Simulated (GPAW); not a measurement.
# CsPbCl3: what the settings do to the optical spectrum

Aim: to see which settings the spectrum of CsPbCl3 depends on, and what each costs.

Method: DFT, PBE, plane-wave PAW (GPAW data sets), scalar-relativistic, RPA, optical limit, in GPAW 26.7.0.

**1. The structure**

The structure is cubic, space group Pm-3m (No. 221). Conventional cell: a = 5.605 Å, b = 5.605 Å, c = 5.605 Å, α = 90.00°, β = 90.00°, γ = 90.00°. Pb has 6 Cl at 2.80 Å nearest. Nearest to Cs lie 12 Cl at 3.96 Å. Nearest to Cl lie 2 Pb at 2.80 Å and 4 Cs at 3.96 Å. Farther neighbours and most contacts between anions are not listed.

Coordinates:

```cif
data_structure
_symmetry_space_group_name_H-M 'P 1'
_symmetry_Int_Tables_number 1
_cell_length_a 5.6050
_cell_length_b 5.6050
_cell_length_c 5.6050
_cell_angle_alpha 90.000
_cell_angle_beta 90.000
_cell_angle_gamma 90.000
_cell_volume 176.09
loop_
_atom_site_label
_atom_site_type_symbol
_atom_site_fract_x
_atom_site_fract_y
_atom_site_fract_z
_atom_site_occupancy
Pb1 Pb 0.50000 0.50000 0.50000 1
Cs2 Cs 0.00000 0.00000 0.00000 1
Cl3 Cl 0.50000 0.00000 0.50000 1
Cl4 Cl 0.00000 0.50000 0.50000 1
Cl5 Cl 0.50000 0.50000 0.00000 1
```

**2. Bands for the response**

At the fixed density, many empty bands are solved on the mesh of the response, since the spectrum sums over them.

This step: DFT, PBE, plane-wave PAW (GPAW data sets), scalar-relativistic, bands at fixed density (GPAW 26.7.0).

The input, nscf.py:

```python
from ase.dft.bandgap import bandgap
from gpaw import GPAW, FermiDirac

calc = GPAW('gs.gpw').fixed_density(kpts={'size': (6, 6, 6), 'gamma': True}, nbands=151, convergence={'bands': 145},
                                    occupations=FermiDirac(0.001), txt='nscf.txt')
print('gap (eV)', bandgap(calc, output=None)[0])
print('direct gap (eV)', bandgap(calc, direct=True, output=None)[0])
print('top band over the Fermi level (eV)', min(calc.get_eigenvalues(kpt=k)[144] for k in range(len(calc.get_ibz_k_points()))) - calc.get_fermi_level())
calc.write('full.gpw', mode='all')
```

On the command line:

```sh
$ OMP_NUM_THREADS=1 python nscf.py
```

Numbers of over 12 decimals in the logs are rounded to 6 here.

What it wrote:

```text
Diagonalizing LCAO Hamiltonian
Converting LCAO to pw mode
convergence criteria:
- Maximum integral of absolute [eigenst]ate change: 4e-08 eV^2 / valence electron
maximum number of iterations: 150

SCF iterations
|iter     |      energy | eigst |  dens |
|iter:   1||             | +4.01 |       |
|iter:   2||             | +2.88 |       |
|iter:   3||             | +1.99 |       |
[...]
|iter:  30||             | -6.98 |       |
|iter:  31||             | -6.95 |       |
|iter:  32||             | -7.42c|       |
SCF steps: 32
  __  _  _
 | _ |_)|_||  |
 |__||  | ||/\| - 26.7.0

Versions:
  Python: 3.12.14
  ASE:    3.29.0
  Numpy:  2.5.5
  Scipy:  1.18.1
  Libxc:  7.0.0

Input parameters:
  mode=PW(ecut=500.0),
  convergence={'bands': 145},
  gpts=array([30, 30, 30]),
  kpts=MonkhorstPack(size=(6, 6, 6), gamma=True),
  maxiter=150,
  nbands=151,
  occupations=Occupations(name='fermi-dirac', width=0.001, fixmagmom=False),
  parallel={},
  xc=XC(name='PBE')

--- standard output ---
gap (eV) 1.866316
direct gap (eV) 1.866316
top band over the Fermi level (eV) 39.050614
```

It took 14 min on 1 thread of Arm Neoverse V1, shared host; peak memory 0.45 GiB.

Numbers from this step:

```
gap on the k-mesh      : 1.866 eV
direct gap on the mesh : 1.866 eV
```

**3. Dielectric function, RPA**

Transitions between filled and empty bands, summed over the zone, give the optical response, so mesh, band count and broadening shape it.

The induced potential is part of this response.

This step: DFT, PBE, plane-wave PAW (GPAW data sets), scalar-relativistic, RPA, optical limit (GPAW 26.7.0).

The input, df.py:

```python
from gpaw.response.df import DielectricFunction

df = DielectricFunction('full.gpw', frequencies={'type': 'nonlinear', 'domega0': 0.03, 'omega2': 8},
                        ecut=50,
                        eta=0.15,
                        nbands=145,
                        txt='df.txt')
for direction in ['x']:
    df.get_dielectric_function(xc='RPA', direction=direction, filename=f'df_{direction}.csv')
```

On the command line:

```sh
$ OMP_NUM_THREADS=1 python df.py
```

What it wrote:

```text
Using integrator: PointIntegrator
NonLinearFrequencyDescriptor(from 0.000 to 63.145 eV, 494 points)
Nonperiodic BCs:  [False False False]
Using integrator: PointIntegrator
NonLinearFrequencyDescriptor(from 0.000 to 63.145 eV, 494 points)
Nonperiodic BCs:  [False False False]

Calculating chi0 body with:
    Ground state adapter containing:
    Number of spins: 1
    Number of kpoints: 216
    Number of irreducible kpoints: 20
    Number of completely occupied states: 22
    Number of partially occupied states: 22

    Linear response parametrization:
    q_c: [0.0, 0.0, 0.0]
[...]
Calculating chi0 optical extensions with:
    Ground state adapter containing:
    Number of spins: 1
    Number of kpoints: 216
    Number of irreducible kpoints: 20
    Number of completely occupied states: 22
    Number of partially occupied states: 22

    Linear response parametrization:
    Number of frequency points: 494
    Planewave cutoff: 50.0
    Number of bands: 145
    Number of planewaves: 147
    Broadening (eta): 0.15
Integrating chi0 head and wings.

Symmetries of q_c:
    Direct symmetries (Uq -> q): 48
    Indirect symmetries (TUq -> q): 0
In total 48 allowed symmetries.

20 groups of equivalent kpoints. 90.740741% reduction.

Integral kind: spectral function wings
```

Wall time 74 s (1 thread); peak memory 0.79 GiB.

This step gave:

| Quantity | Value |
| --- | --- |
| electronic dielectric constant ε∞, mean over x, y and z (by symmetry where fewer were run) | 3.931 |
| main peak of Im epsilon, first axis | 3.621 eV |

The Im ε, E ∥ x has structure finer than the step of the table below, so its rows give means over 0.25 eV, whole bins alone (the curve runs from 0 to 14.0 eV). Peaks (eV: height): 2.432: 1.97, 3.018: 3.20, 3.636: 3.74, 4.425: 3.18, 8.026: 2.14, 11.177: 1.91.

Values under the direct gap are tails of Lorentzian lines. The Im ε, E ∥ x by photon energy; means over each step:

| photon energy (eV) | Im ε, E ∥ x |
| --- | --- |
| 0.25 | 0.0127 |
| 0.50 | 0.0266 |
| 0.75 | 0.0436 |
| 1.00 | 0.0671 |
| 1.25 | 0.106 |
| 1.50 | 0.197 |
| 1.75 | 0.537 |
| 2.00 | 0.663 |
| 2.25 | 1.02 |
| 2.50 | 1.67 |
| 2.75 | 1.34 |
| 3.00 | 2.80 |
| 3.25 | 2.29 |
| 3.50 | 2.88 |
| 3.75 | 3.18 |
| 4.00 | 2.16 |
| 4.25 | 2.95 |
| 4.50 | 2.95 |
| 4.75 | 2.65 |
| 5.00 | 2.78 |
| 5.25 | 2.72 |
| 5.50 | 2.68 |
| 5.75 | 2.81 |
| 6.00 | 2.29 |
| 6.25 | 2.01 |
| 6.50 | 1.93 |
| 6.75 | 1.97 |
| 7.00 | 1.98 |
| 7.25 | 1.71 |
| 7.50 | 1.40 |
| 7.75 | 1.70 |
| 8.00 | 2.10 |
| 8.25 | 2.01 |
| 8.50 | 1.96 |
| 8.75 | 1.78 |
| 9.00 | 1.64 |
| 9.25 | 1.35 |
| 9.50 | 1.18 |
| 9.75 | 1.06 |
| 10.00 | 1.05 |
| 10.25 | 1.05 |
| 10.50 | 1.21 |
| 10.75 | 1.31 |
| 11.00 | 1.60 |
| 11.25 | 1.84 |
| 11.50 | 1.44 |
| 11.75 | 1.23 |
| 12.00 | 1.22 |
| 12.25 | 1.21 |
| 12.50 | 1.18 |
| 12.75 | 1.25 |
| 13.00 | 1.33 |
| 13.25 | 1.40 |
| 13.50 | 1.42 |
| 13.75 | 1.28 |

**4. Scissors of 0.4 eV**

A scissors shift moves all empty bands up rigidly, as a cheap stand-in for the quasiparticle correction.

Edit df.py of step 3 so:

```diff
@@ -6,2 +6,3 @@
                         nbands=145,
+                        eshift=0.4,
                         txt='df.txt')
```

On the command line:

```sh
$ OMP_NUM_THREADS=1 python df.py
```

What it wrote:

```text
Using integrator: PointIntegrator
NonLinearFrequencyDescriptor(from 0.000 to 63.145 eV, 494 points)
Nonperiodic BCs:  [False False False]
Using integrator: PointIntegrator
NonLinearFrequencyDescriptor(from 0.000 to 63.145 eV, 494 points)
Nonperiodic BCs:  [False False False]

Calculating chi0 body with:
    Ground state adapter containing:
    Number of spins: 1
    Number of kpoints: 216
    Number of irreducible kpoints: 20
    Number of completely occupied states: 22
    Number of partially occupied states: 22

    Linear response parametrization:
    q_c: [0.0, 0.0, 0.0]
[...]
Calculating chi0 optical extensions with:
    Ground state adapter containing:
    Number of spins: 1
    Number of kpoints: 216
    Number of irreducible kpoints: 20
    Number of completely occupied states: 22
    Number of partially occupied states: 22

    Linear response parametrization:
    Number of frequency points: 494
    Planewave cutoff: 50.0
    Number of bands: 145
    Number of planewaves: 147
    Broadening (eta): 0.15
Integrating chi0 head and wings.

Symmetries of q_c:
    Direct symmetries (Uq -> q): 48
    Indirect symmetries (TUq -> q): 0
In total 48 allowed symmetries.

20 groups of equivalent kpoints. 90.740741% reduction.

Integral kind: spectral function wings
```

Elapsed: 73 s, on 1 thread; peak memory 0.79 GiB.

This step gave:

| Property | Result |
| --- | --- |
| electronic dielectric constant ε∞, mean over x, y and z (by symmetry where fewer were run) | 3.720 |
| main peak of Im epsilon, first axis | 4.023 eV |

The Im ε has structure finer than the step of the table below, so its rows give means over 0.5 eV, whole bins alone (the curve runs from 0 to 14.0 eV). Peaks (eV: height): base run 2.43: 1.97, 3.02: 3.20, 3.64: 3.74, 4.42: 3.18, 8.03: 2.14, 11.18: 1.91; scissors of 0.4 eV 2.86: 1.95, 3.43: 3.22, 4.02: 3.74, 4.84: 3.19, 8.39: 2.14, 11.63: 1.94.

The runs together. Table of Im ε by photon energy; means over each step:

```
photon energy (eV)  base run  scissors of 0.4 eV
               0.5    0.0270              0.0183
               1.0    0.0689              0.0426
               1.5     0.228              0.0894
               2.0     0.686               0.341
               2.5      1.45               0.805
               3.0      2.39                1.50
               3.5      2.84                2.54
               4.0      2.50                3.01
               4.5      2.91                2.53
               5.0      2.77                2.83
               5.5      2.72                2.76
               6.0      2.34                2.75
               6.5      1.94                2.18
               7.0      1.94                1.95
               7.5      1.49                1.87
               8.0      2.02                1.53
               8.5      1.93                2.06
               9.0      1.61                1.89
               9.5      1.18                1.52
              10.0      1.04                1.13
              10.5      1.19                1.05
              11.0      1.60                1.24
              11.5      1.48                1.71
              12.0      1.22                1.36
              12.5      1.19                1.22
              13.0      1.33                1.21
              13.5      1.40                1.36
```

ε∞ goes from 3.93 to 3.72 and the main peak goes from 3.62 to 4.02 eV, at about the same cost with the bands' step included (this step alone took 73 s, against 74 s).

**5. Scissors of 0.8 eV**

The gap is opened by hand; the transitions move up and the static response falls.

Edit df.py of step 4 so:

```diff
@@ -6,3 +6,3 @@
                         nbands=145,
-                        eshift=0.4,
+                        eshift=0.8,
                         txt='df.txt')
```

On the command line:

```sh
$ OMP_NUM_THREADS=1 python df.py
```

What it wrote:

```text
Using integrator: PointIntegrator
NonLinearFrequencyDescriptor(from 0.000 to 63.145 eV, 494 points)
Nonperiodic BCs:  [False False False]
Using integrator: PointIntegrator
NonLinearFrequencyDescriptor(from 0.000 to 63.145 eV, 494 points)
Nonperiodic BCs:  [False False False]

Calculating chi0 body with:
    Ground state adapter containing:
    Number of spins: 1
    Number of kpoints: 216
    Number of irreducible kpoints: 20
    Number of completely occupied states: 22
    Number of partially occupied states: 22

    Linear response parametrization:
    q_c: [0.0, 0.0, 0.0]
[...]
Calculating chi0 optical extensions with:
    Ground state adapter containing:
    Number of spins: 1
    Number of kpoints: 216
    Number of irreducible kpoints: 20
    Number of completely occupied states: 22
    Number of partially occupied states: 22

    Linear response parametrization:
    Number of frequency points: 494
    Planewave cutoff: 50.0
    Number of bands: 145
    Number of planewaves: 147
    Broadening (eta): 0.15
Integrating chi0 head and wings.

Symmetries of q_c:
    Direct symmetries (Uq -> q): 48
    Indirect symmetries (TUq -> q): 0
In total 48 allowed symmetries.

20 groups of equivalent kpoints. 90.740741% reduction.

Integral kind: spectral function wings
```

Run time: 74 s. Hardware: 1 thread; peak memory 0.79 GiB.

This step gave:

```
electronic dielectric constant ε∞, mean over x, y and z (by symmetry where fewer were run) : 3.545
main peak of Im epsilon, first axis                                                        : 4.424 eV
```

The Im ε has structure finer than the step of the table below, so its rows give means over 0.5 eV, whole bins alone (the curve runs from 0 to 14.0 eV). Peaks (eV: height): base run 2.43: 1.97, 3.02: 3.20, 3.64: 3.74, 4.42: 3.18, 8.03: 2.14, 11.18: 1.91; scissors of 0.8 eV 3.26: 1.95, 3.85: 3.24, 4.42: 3.74, 5.22: 3.19, 8.83: 2.15, 12.02: 1.94.

The runs together. Table of Im ε by photon energy; means over each step:

```csv
photon energy (eV),base run,scissors of 0.8 eV
0.5,0.0270,0.0133
1.0,0.0689,0.0295
1.5,0.228,0.0545
2.0,0.686,0.111
2.5,1.45,0.467
3.0,2.39,1.02
3.5,2.84,1.58
4.0,2.50,2.55
4.5,2.91,3.06
5.0,2.77,2.69
5.5,2.72,2.74
6.0,2.34,2.74
6.5,1.94,2.73
7.0,1.94,2.09
7.5,1.49,1.96
8.0,2.02,1.77
8.5,1.93,1.65
9.0,1.61,2.05
9.5,1.18,1.83
10.0,1.04,1.43
10.5,1.19,1.10
11.0,1.60,1.07
11.5,1.48,1.31
12.0,1.22,1.75
12.5,1.19,1.28
13.0,1.33,1.22
13.5,1.40,1.24
```

ε∞ goes from 3.93 to 3.54 and the main peak goes from 3.62 to 4.42 eV, at about the same cost with the bands' step included (this step alone took 74 s, against 74 s).

**6. Scissors of 1.2 eV**

Edit df.py of step 5 so:

```diff
@@ -6,3 +6,3 @@
                         nbands=145,
-                        eshift=0.8,
+                        eshift=1.2,
                         txt='df.txt')
```

On the command line:

```sh
$ OMP_NUM_THREADS=1 python df.py
```

What it wrote:

```text
Using integrator: PointIntegrator
NonLinearFrequencyDescriptor(from 0.000 to 63.145 eV, 494 points)
Nonperiodic BCs:  [False False False]
Using integrator: PointIntegrator
NonLinearFrequencyDescriptor(from 0.000 to 63.145 eV, 494 points)
Nonperiodic BCs:  [False False False]

Calculating chi0 body with:
    Ground state adapter containing:
    Number of spins: 1
    Number of kpoints: 216
    Number of irreducible kpoints: 20
    Number of completely occupied states: 22
    Number of partially occupied states: 22

    Linear response parametrization:
    q_c: [0.0, 0.0, 0.0]
[...]
Calculating chi0 optical extensions with:
    Ground state adapter containing:
    Number of spins: 1
    Number of kpoints: 216
    Number of irreducible kpoints: 20
    Number of completely occupied states: 22
    Number of partially occupied states: 22

    Linear response parametrization:
    Number of frequency points: 494
    Planewave cutoff: 50.0
    Number of bands: 145
    Number of planewaves: 147
    Broadening (eta): 0.15
Integrating chi0 head and wings.

Symmetries of q_c:
    Direct symmetries (Uq -> q): 48
    Indirect symmetries (TUq -> q): 0
In total 48 allowed symmetries.

20 groups of equivalent kpoints. 90.740741% reduction.

Integral kind: spectral function wings
```

Run time: 72 s. Hardware: 1 thread; peak memory 0.79 GiB.

Read-outs, printed or worked out from the files:

| Item | Value |
| --- | --- |
| electronic dielectric constant ε∞, mean over x, y and z (by symmetry where fewer were run) | 3.395 |
| main peak of Im epsilon, first axis | 4.822 eV |

The Im ε has structure finer than the step of the table below, so its rows give means over 0.25 eV, whole bins alone (the curve runs from 0 to 14.0 eV). Peaks (eV: height): base run 2.432: 1.97, 3.018: 3.20, 3.636: 3.74, 4.425: 3.18, 8.026: 2.14, 11.177: 1.91; scissors of 1.2 eV 3.636: 1.99, 4.245: 3.25, 4.840: 3.74, 5.615: 3.19, 9.218: 2.15, 12.423: 1.95.

The runs together. Table of Im ε by photon energy; means over each step:

```csv
photon energy (eV),base run,scissors of 1.2 eV
0.25,0.0127,0.00494
0.50,0.0266,0.0101
0.75,0.0436,0.0156
1.00,0.0671,0.0217
1.25,0.106,0.0289
1.50,0.197,0.0376
1.75,0.537,0.0488
2.00,0.663,0.0643
2.25,1.02,0.0879
2.50,1.67,0.131
2.75,1.34,0.247
3.00,2.80,0.634
3.25,2.29,0.653
3.50,2.88,1.27
3.75,3.18,1.56
4.00,2.16,1.55
4.25,2.95,2.91
4.50,2.95,2.21
4.75,2.65,3.19
5.00,2.78,2.96
5.25,2.72,2.20
5.50,2.68,3.09
5.75,2.81,2.85
6.00,2.29,2.69
6.25,2.01,2.82
6.50,1.93,2.67
6.75,1.97,2.74
7.00,1.98,2.74
7.25,1.71,2.23
7.50,1.40,1.99
7.75,1.70,1.93
8.00,2.10,1.99
8.25,2.01,1.96
8.50,1.96,1.63
8.75,1.78,1.42
9.00,1.64,1.82
9.25,1.35,2.11
9.50,1.18,2.00
9.75,1.06,1.95
10.00,1.05,1.75
10.25,1.05,1.61
10.50,1.21,1.30
10.75,1.31,1.17
11.00,1.60,1.05
11.25,1.84,1.06
11.50,1.44,1.07
11.75,1.23,1.25
12.00,1.22,1.35
12.25,1.21,1.70
12.50,1.18,1.81
12.75,1.25,1.38
13.00,1.33,1.23
13.25,1.40,1.24
13.50,1.42,1.21
13.75,1.28,1.20
```

ε∞ goes from 3.93 to 3.40 and the main peak goes from 3.62 to 4.82 eV, at about the same cost with the bands' step included (this step alone took 72 s, against 74 s).

**7. Scissors of 1.6 eV**

Edit df.py of step 6 so:

```diff
@@ -6,3 +6,3 @@
                         nbands=145,
-                        eshift=1.2,
+                        eshift=1.6,
                         txt='df.txt')
```

On the command line:

```sh
$ OMP_NUM_THREADS=1 python df.py
```

What it wrote:

```text
Using integrator: PointIntegrator
NonLinearFrequencyDescriptor(from 0.000 to 63.145 eV, 494 points)
Nonperiodic BCs:  [False False False]
Using integrator: PointIntegrator
NonLinearFrequencyDescriptor(from 0.000 to 63.145 eV, 494 points)
Nonperiodic BCs:  [False False False]

Calculating chi0 body with:
    Ground state adapter containing:
    Number of spins: 1
    Number of kpoints: 216
    Number of irreducible kpoints: 20
    Number of completely occupied states: 22
    Number of partially occupied states: 22

    Linear response parametrization:
    q_c: [0.0, 0.0, 0.0]
[...]
Calculating chi0 optical extensions with:
    Ground state adapter containing:
    Number of spins: 1
    Number of kpoints: 216
    Number of irreducible kpoints: 20
    Number of completely occupied states: 22
    Number of partially occupied states: 22

    Linear response parametrization:
    Number of frequency points: 494
    Planewave cutoff: 50.0
    Number of bands: 145
    Number of planewaves: 147
    Broadening (eta): 0.15
Integrating chi0 head and wings.

Symmetries of q_c:
    Direct symmetries (Uq -> q): 48
    Indirect symmetries (TUq -> q): 0
In total 48 allowed symmetries.

20 groups of equivalent kpoints. 90.740741% reduction.

Integral kind: spectral function wings
```

Elapsed: 72 s, on 1 thread; peak memory 0.79 GiB.

This step gave:

| Property | Result |
| --- | --- |
| electronic dielectric constant ε∞, mean over x, y and z (by symmetry where fewer were run) | 3.267 |
| main peak of Im epsilon, first axis | 5.225 eV |

The Im ε has structure finer than the step of the table below, so its rows give means over 0.5 eV, whole bins alone (the curve runs from 0 to 14.0 eV). Peaks (eV: height): base run 2.43: 1.97, 3.02: 3.20, 3.64: 3.74, 4.42: 3.18, 8.03: 2.14, 11.18: 1.91; scissors of 1.6 eV 4.02: 1.95, 4.65: 3.23, 5.22: 3.74, 6.02: 3.19, 9.62: 2.15, 12.83: 1.94.

The runs together. The Im ε by photon energy; means over each step:

```
photon energy (eV)  base run  scissors of 1.6 eV
               0.5    0.0270             0.00792
               1.0    0.0689              0.0169
               1.5     0.228              0.0282
               2.0     0.686              0.0451
               2.5      1.45              0.0762
               3.0      2.39               0.178
               3.5      2.84               0.631
               4.0      2.50                1.39
               4.5      2.91                2.17
               5.0      2.77                2.65
               5.5      2.72                2.64
               6.0      2.34                2.98
               6.5      1.94                2.75
               7.0      1.94                2.71
               7.5      1.49                2.53
               8.0      2.02                1.97
               8.5      1.93                1.98
               9.0      1.61                1.55
               9.5      1.18                1.94
              10.0      1.04                1.99
              10.5      1.19                1.70
              11.0      1.60                1.26
              11.5      1.48                1.06
              12.0      1.22                1.15
              12.5      1.19                1.50
              13.0      1.33                1.63
              13.5      1.40                1.24
```

ε∞ goes from 3.93 to 3.27 and the main peak goes from 3.62 to 5.22 eV, at about the same cost with the bands' step included (this step alone took 72 s, against 74 s).

(Continued in part 2 of 2.)

[Machine, clock and banner lines and Python warnings are left out of the logs.]

[Logs are printed without paths, hosts, clocks, repeated set-up lines and the standing remarks that a program may print on its own settings, such as how far it seeks lower states.]

[Hosts, paths, dates, database ids (printed as entryN), source tags and the programs' standing remarks are cut or masked in the printed files.]
